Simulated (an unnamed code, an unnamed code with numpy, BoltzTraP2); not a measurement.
# TiO2 (Anatase): band edges, effective masses and transport, part 2 of 2

Wanted: the gap, valleys, effective masses and constant-relaxation-time transport of TiO2 (Anatase).

unnamed code; DFT PBEsol, scalar-relativistic, plane waves, PAW.

So far, hole density-of-states mass at 300 K (m_e): step 7 (transport from the interpolated bands) 4.04.

### 8. BoltzTraP2

A public code on the same bands checks the own sums.

This step: DFT PBEsol, scalar-relativistic, plane waves, PAW; rigid bands, constant relaxation time (BoltzTraP2 26.3.1).

Launch:

```bash
$ btp2 -vv -n 4 interpolate -m 8 -e -0.11 -E 0.11 boltztrap.boltztrap
$ btp2 -vv -n 4 integrate interpolation.bt2 250:800:250
```

Wall time 6.3 s (4 threads of Arm Neoverse V2, shared host); peak memory 0.82 GiB.

Resolved: 1.6 or more steps of the interpolation mesh to the thermal or Fermi wavevector, and some 400 points in the thermal shell; interpolated between the rows of .condtens and .halltens to the stated doping; y agrees with x. Transport, by row:

| T (K) | doping (cm^-3, + holes) | mu - E_VBM (eV) | S x (uV/K) | S z (uV/K) | sigma/tau x (1/(Ω m s)) | sigma/tau z (1/(Ω m s)) | kappa_e/tau x (W/(m K s)) | kappa_e/tau z (W/(m K s)) | R_H xyz, B along z (cm³/C) | resolved by the mesh |
| --- | --- | --- | --- | --- | --- | --- | --- | --- | --- | --- |
| 250 | -1.00e21 | 2.426 | -24.7 | -6.3 | 4.73e19 | 4.34e18 | 2.85e14 | 2.37e13 | -0.00626 | yes |
| 250 | -3.00e20 | 2.249 | -49.1 | -49.3 | 1.75e19 | 1.81e18 | 1.02e14 | 1.04e13 | -0.0209 | yes |
| 250 | -1.00e20 | 2.159 | -94.3 | -93.7 | 6.39e18 | 6.53e17 | 3.47e13 | 3.57e12 | -0.0628 | yes |
| 250 | -3.00e19 | 2.103 | -168.1 | -169.7 | 2.02e18 | 2.06e17 | 1.00e13 | 1.01e12 | -0.208 | no |
| 250 | -1.00e19 | 2.07 | -252.3 | -254.4 | 6.90e17 | 6.97e16 | 3.24e12 | 3.28e11 | -0.617 | yes |
| 250 | -1.00e18 | 2.016 | -445.8 | -447.2 | 6.98e16 | 7.04e15 | 3.18e11 | 3.25e10 | -6.14 | yes |
| 250 | 1.00e18 | 0.1083 | 640.2 | 639.3 | 1.44e16 | 2.63e16 | 7.15e10 | 1.16e11 | 5.85 | yes |
| 250 | 1.00e19 | 0.0583 | 442.6 | 441.6 | 1.43e17 | 2.62e17 | 7.20e11 | 1.16e12 | 0.586 | yes |
| 250 | 3.00e19 | 0.0336 | 349.6 | 348.3 | 4.27e17 | 7.84e17 | 2.17e12 | 3.48e12 | 0.196 | yes |
| 250 | 1.00e20 | 0.0042 | 251.5 | 249.3 | 1.40e18 | 2.57e18 | 7.34e12 | 1.16e13 | 0.059 | yes |
| 250 | 3.00e20 | -0.0284 | 172.5 | 166 | 4.00e18 | 7.42e18 | 2.25e13 | 3.43e13 | 0.02 | yes |
| 250 | 1.00e21 | -0.0805 | 110.9 | 88.4 | 1.25e19 | 2.20e19 | 7.64e13 | 1.06e14 | 0.00621 | yes |
| 500 | -1.00e21 | 2.417 | -48.9 | -22.7 | 4.62e19 | 3.99e18 | 5.34e14 | 4.04e13 | -0.00629 | yes |
| 500 | -3.00e20 | 2.238 | -95 | -90.6 | 1.70e19 | 1.72e18 | 1.81e14 | 1.69e13 | -0.021 | yes |
| 500 | -1.00e20 | 2.139 | -161.5 | -160.3 | 6.11e18 | 6.24e17 | 6.04e13 | 5.89e12 | -0.0629 | yes |
| 500 | -3.00e19 | 2.066 | -252.4 | -252.1 | 1.90e18 | 1.94e17 | 1.78e13 | 1.76e12 | -0.209 | yes |
| 500 | -1.00e19 | 2.013 | -343 | -342.9 | 6.40e17 | 6.52e16 | 5.90e12 | 5.82e11 | -0.627 | yes |
| 500 | -1.00e18 | 1.911 | -539.5 | -539.5 | 6.44e16 | 6.56e15 | 5.87e11 | 5.80e10 | -6.26 | yes |
| 500 | 1.00e18 | 0.2665 | 766.6 | 725.3 | 1.32e16 | 2.09e16 | 1.55e11 | 1.39e11 | 6.15 | yes |
| 500 | 1.00e19 | 0.167 | 568.7 | 527.1 | 1.32e17 | 2.08e17 | 1.56e12 | 1.39e12 | 0.615 | yes |
| 500 | 3.00e19 | 0.1191 | 474.8 | 432.7 | 3.94e17 | 6.23e17 | 4.68e12 | 4.18e12 | 0.205 | yes |
| 500 | 1.00e20 | 0.0653 | 373.5 | 330.1 | 1.31e18 | 2.05e18 | 1.56e13 | 1.38e13 | 0.0617 | yes |
| 500 | 3.00e20 | 0.0127 | 285.4 | 238.5 | 3.90e18 | 5.96e18 | 4.67e13 | 4.06e13 | 0.0207 | yes |
| 500 | 1.00e21 | -0.056 | 200.3 | 143.4 | 1.29e19 | 1.78e19 | 1.54e14 | 1.26e14 | 0.00629 | yes |
| 750 | -1.00e21 | 2.403 | -72.8 | -42.8 | 4.44e19 | 3.67e18 | 7.22e14 | 5.25e13 | -0.00637 | yes |
| 750 | -3.00e20 | 2.219 | -133.6 | -120.9 | 1.61e19 | 1.58e18 | 2.42e14 | 1.96e13 | -0.0212 | yes |
| 750 | -1.00e20 | 2.107 | -210.1 | -202.4 | 5.76e18 | 5.77e17 | 8.14e13 | 6.97e12 | -0.0635 | yes |
| 750 | -3.00e19 | 2.013 | -306.3 | -300.2 | 1.78e18 | 1.79e17 | 2.44e13 | 2.12e12 | -0.211 | yes |
| 750 | -1.00e19 | 1.937 | -398.7 | -393 | 5.97e17 | 6.01e16 | 8.11e12 | 7.10e11 | -0.634 | yes |
| 750 | -1.00e18 | 1.786 | -596 | -590.6 | 5.99e16 | 6.04e15 | 8.09e11 | 7.10e10 | -6.34 | yes |
| 750 | 1.00e18 | 0.4472 | 839.8 | 771.9 | 1.30e16 | 1.59e16 | 2.04e11 | 1.38e11 | 6.1 | yes |
| 750 | 1.00e19 | 0.2982 | 641.6 | 573.6 | 1.30e17 | 1.59e17 | 2.05e12 | 1.38e12 | 0.61 | yes |
| 750 | 3.00e19 | 0.2268 | 547.3 | 479.1 | 3.91e17 | 4.75e17 | 6.16e12 | 4.13e12 | 0.203 | yes |
| 750 | 1.00e20 | 0.1477 | 444.5 | 375.9 | 1.30e18 | 1.57e18 | 2.05e13 | 1.37e13 | 0.061 | yes |
| 750 | 3.00e20 | 0.0731 | 352.6 | 282.6 | 3.91e18 | 4.57e18 | 6.09e13 | 4.07e13 | 0.0203 | yes |
| 750 | 1.00e21 | -0.0167 | 256.9 | 183.5 | 1.30e19 | 1.39e19 | 1.98e14 | 1.30e14 | 0.00609 | yes |

### 9. Transport again, with the gap or the interpolation changed, star functions 2109, stars per point 5

A gap that is too small overstates the minority carriers when hot, so the conduction bands are shifted up rigidly.

This step: DFT PBEsol, scalar-relativistic, plane waves, PAW (unnamed code with numpy post-processing).

Numbers from this step:

```yaml
gap_used: 3.2 eV
```

Mean of the diagonal. Table of Seebeck coefficient by n-type doping:

| n-type doping (cm^-3) | 300 K (μV/K) | 600 K (μV/K) | 900 K (μV/K) |
| --- | --- | --- | --- |
| 1.0e17 | -670 | -763 | -817 |
| 1.0e18 | -472 | -565 | -619 |
| 3.0e18 | -378 | -470 | -524 |
| 1.0e19 | -277 | -368 | -421 |
| 3.0e19 | -190 | -276 | -328 |
| 1.0e20 | -110 | -182 | -230 |
| 3.0e20 | -58.9 | -109 | -148 |
| 1.0e21 | -22.5 | -49.2 | -76.5 |

Mean of the diagonal. Table of Seebeck coefficient by p-type doping:

| p-type doping (cm^-3) | 300 K (μV/K) | 600 K (μV/K) | 900 K (μV/K) |
| --- | --- | --- | --- |
| 1.0e17 | 867 | 981 | 1041 |
| 1.0e18 | 669 | 783 | 842 |
| 3.0e18 | 574 | 688 | 748 |
| 1.0e19 | 471 | 585 | 644 |
| 3.0e19 | 377 | 491 | 550 |
| 1.0e20 | 278 | 388 | 446 |
| 3.0e20 | 194 | 297 | 353 |
| 1.0e21 | 122 | 205 | 254 |

Settings: bands on 16×16×16 points, 2109 star functions (5 a point), sums on 99×99×132; conduction bands shifted by 1.13 eV, to a gap of 3.20 eV (a typed value near the measured gaps).

For p-type 1e18 cm⁻³ at 900 K the Seebeck coefficient goes from 842 to 842 µV/K.

### 10. Transport again, with the gap or the interpolation changed, star functions 4890, stars per point 12

Another number of star functions tests whether the interpolation has settled.

This step gave:

* gap used: 2.074 eV

Mean of the diagonal. The Seebeck coefficient by n-type doping:

| n-type doping (cm^-3) | 300 K (μV/K) | 600 K (μV/K) | 900 K (μV/K) |
| --- | --- | --- | --- |
| 1.0e17 | -670 | -763 | -817 |
| 1.0e18 | -472 | -565 | -619 |
| 3.0e18 | -378 | -470 | -524 |
| 1.0e19 | -277 | -368 | -421 |
| 3.0e19 | -190 | -276 | -328 |
| 1.0e20 | -110 | -182 | -230 |
| 3.0e20 | -58.9 | -109 | -148 |
| 1.0e21 | -22.4 | -49.1 | -76.5 |

Settings: bands on 16×16×16 points, 4890 star functions (12 a point), sums on 108×108×144; no shift of the gap.

For p-type 1e18 cm⁻³ at 900 K the Seebeck coefficient goes from 842 to 842 µV/K.

### 11. Summary of results

| Quantity | Value |
| --- | --- |
| gap | 2.074 eV, indirect |
| valence-band maximum | Γ–X at 0.88 |
| conduction-band minimum | Γ |
| electron masses (mₑ) | 0.392, 0.392, 3.81 |
| hole masses (mₑ) | 0.903, 1.68, 2.2 |
| hole valleys | 4 |
| Seebeck coefficient at 300 K, n-type 1e19 cm⁻³ (x, y, z) | -277, -277, -277 µV/K |
| Seebeck coefficient at 300 K, p-type 1e19 cm⁻³ (x, y, z) | 473, 473, 466 µV/K |

In words: TiO2 (Anatase) has an indirect gap of 2.07 eV at this level, from Γ–X at 0.88 to Γ, with conductivity masses of 0.56 mₑ (from the curvature) for electrons and 1.4 mₑ for holes. The conduction valley is strongly anisotropic: its heaviest mass is 9.7 times its lightest. At 1e20 cm⁻³ and 300 K the power factor over τ is larger for holes, by a factor of 2.5; equal relaxation times are assumed, which favours heavy bands. Between 1e17 and 1e18 cm⁻³ the Seebeck coefficient of holes falls by 198 µV/K, the (k/e) ln 10 = 198 µV/K a decade of a non-degenerate gas. Semilocal functionals usually give gaps that are too small, and light masses that are too light along with them. The cell is held at the given size, where this functional leaves a pressure of -1.0 GPa; gaps, masses and elastic constants belong to that cell. Heavy hole masses rest on level differences of a few meV, which the changing plane-wave count disturbs at this cutoff; they can be off by a quarter.

Calculation against experiment:

| quantity | measured | PBEsol |
| --- | --- | --- |
| band gap (least gap) (eV) | 3.293 | 2.07 (-1.22 eV) |

Measured values from pmc:11477903 (2024).

**Verdict.** The band gap is off by -1.22 eV: a clear miss. Local and semilocal functionals usually give gaps below the measured ones. An optical gap can lie under the band gap by the exciton's binding. Zero-point and thermal motion shift the measured gap.

[Launcher and loader lines and one remark on files are left out of these logs.]

[Logs are printed without paths, hosts, clocks, repeated set-up lines and the standing remarks that a program may print on its own settings, such as how far it seeks lower states.]

[Hosts, paths, dates, database ids (printed as entryN), source tags and the programs' standing remarks are cut or masked in the printed files.]
